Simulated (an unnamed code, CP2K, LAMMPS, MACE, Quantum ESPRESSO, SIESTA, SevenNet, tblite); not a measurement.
**Other levels on Li+ PF6- in diethyl carbonate and 1,3-dioxolane at 300 K (100 atoms)**

Density of this cell: 1.34 g/cm³. The cell holds 100 atoms: 21 C, 13 O, 42 H, 3 P, 18 F and 3 Li. Cell: a = 10.579 Å, b = 10.579 Å, c = 10.579 Å, α = 90.0°, β = 90.0°, γ = 90.0°. 3 diethyl carbonate, 2 1,3-dioxolane, 3 Li+, 3 PF6- placed at random, at 1.34 g/cm³; overlaps pushed apart, then 10 ps at 550 K with stiff harmonic cages for PF6 and BF4 with UFF radii; Joung-Cheatham ions (J. Phys. Chem. B 112, 9020 (2008)); MMFF94 bonds, angles, torsions, charges and radii (Halgren, J. Comput. Chem. 17, 490 (1996)) in harmonic and 12-6 forms; charges of ions scaled by 0.8. Snapshot after 30 ps at 300 K and fixed volume.

Geometry: as built.

The reference, a calculation:

- method: Kohn-Sham DFT, PBE, SSSP efficiency 1.3.0 pseudopotentials, plane waves (Quantum ESPRESSO 7.5); sssp-pbe-1.3.0-efficiency, cutoffs 60/480 Ry, Γ point
- r.m.s. force component: 0.9783 eV/Å
- longest force: 3.314 eV/Å
- pressure: 3.197 GPa
- gap (highest filled to lowest empty level): 4.968 eV
- time: 88 s on 4 MPI ranks of Arm Neoverse V2, shared host
- CPU time: 5.8 min

Runs, in no order:
A. CP2K BLYP, DZVP-MOLOPT-SR, 800/50 Ry, OT DIIS: Kohn-Sham DFT, BLYP, GTH-BLYP pseudopotentials, Gaussian and plane waves, DZVP-MOLOPT-SR-GTH, orbital transformation
B. QE PBE, gbrv-1.5, 40/200 Ry: Kohn-Sham DFT, PBE, GBRV 1.5 ultrasoft pseudopotentials, plane waves
C. MACE MPA-0 medium potential: machine-learned interatomic potential MACE MPA-0 medium, trained on PBE(+U) plane-wave data
D. CP2K PBE, DZVP-MOLOPT-SR, 560/50 Ry, OT DIIS: Kohn-Sham DFT, PBE, GTH-PBE pseudopotentials, Gaussian and plane waves, DZVP-MOLOPT-SR-GTH, orbital transformation
E. SIESTA PBE, DZP, shift 0.01 Ry, mesh 500 Ry: Kohn-Sham DFT, PBE, PseudoDojo 0.4.1 norm-conserving pseudopotentials (converted to PSML), numerical atomic orbitals (DZP), diagonalisation

Q: Order them from the smallest to the largest r.m.s. force difference.

B, D, C, A, E.

```
                                             run  Δ force, r.m.s. (meV/Å)  share of r.m.s. force (%)  CPU time
                  B. QE PBE, gbrv-1.5, 40/200 Ry                     73.7                       7.54   2.4 min
 D. CP2K PBE, DZVP-MOLOPT-SR, 560/50 Ry, OT DIIS                      112                       11.5         –
                  C. MACE MPA-0 medium potential                      183                       18.7         –
A. CP2K BLYP, DZVP-MOLOPT-SR, 800/50 Ry, OT DIIS                      258                       26.3         –
  E. SIESTA PBE, DZP, shift 0.01 Ry, mesh 500 Ry                      548                       56.0         –
```

Machine-learned potentials mimic data converged in k, so the reference's own k-point error enters their differences. The network of contacts between molecules at the start is that of the classical potential that made the cell, and needn't be the one that DFT or experiment would give. The electronic-structure runs sample only Γ, in a cell whose shortest periodic width is 11 Å.

[Logs are printed without paths, hosts, clocks, repeated set-up lines and the standing remarks that a program may print on its own settings, such as how far it seeks lower states.]

[Hosts, paths, dates, database ids (printed as entryN), source tags and the programs' standing remarks are cut or masked in the printed files.]

[The MMFF94 radii named for the starting cell were scaled by 0.96; in molecules described by MMFF94, hydrogen bound to N, O or S took a small fixed 12-6 site in their place.]
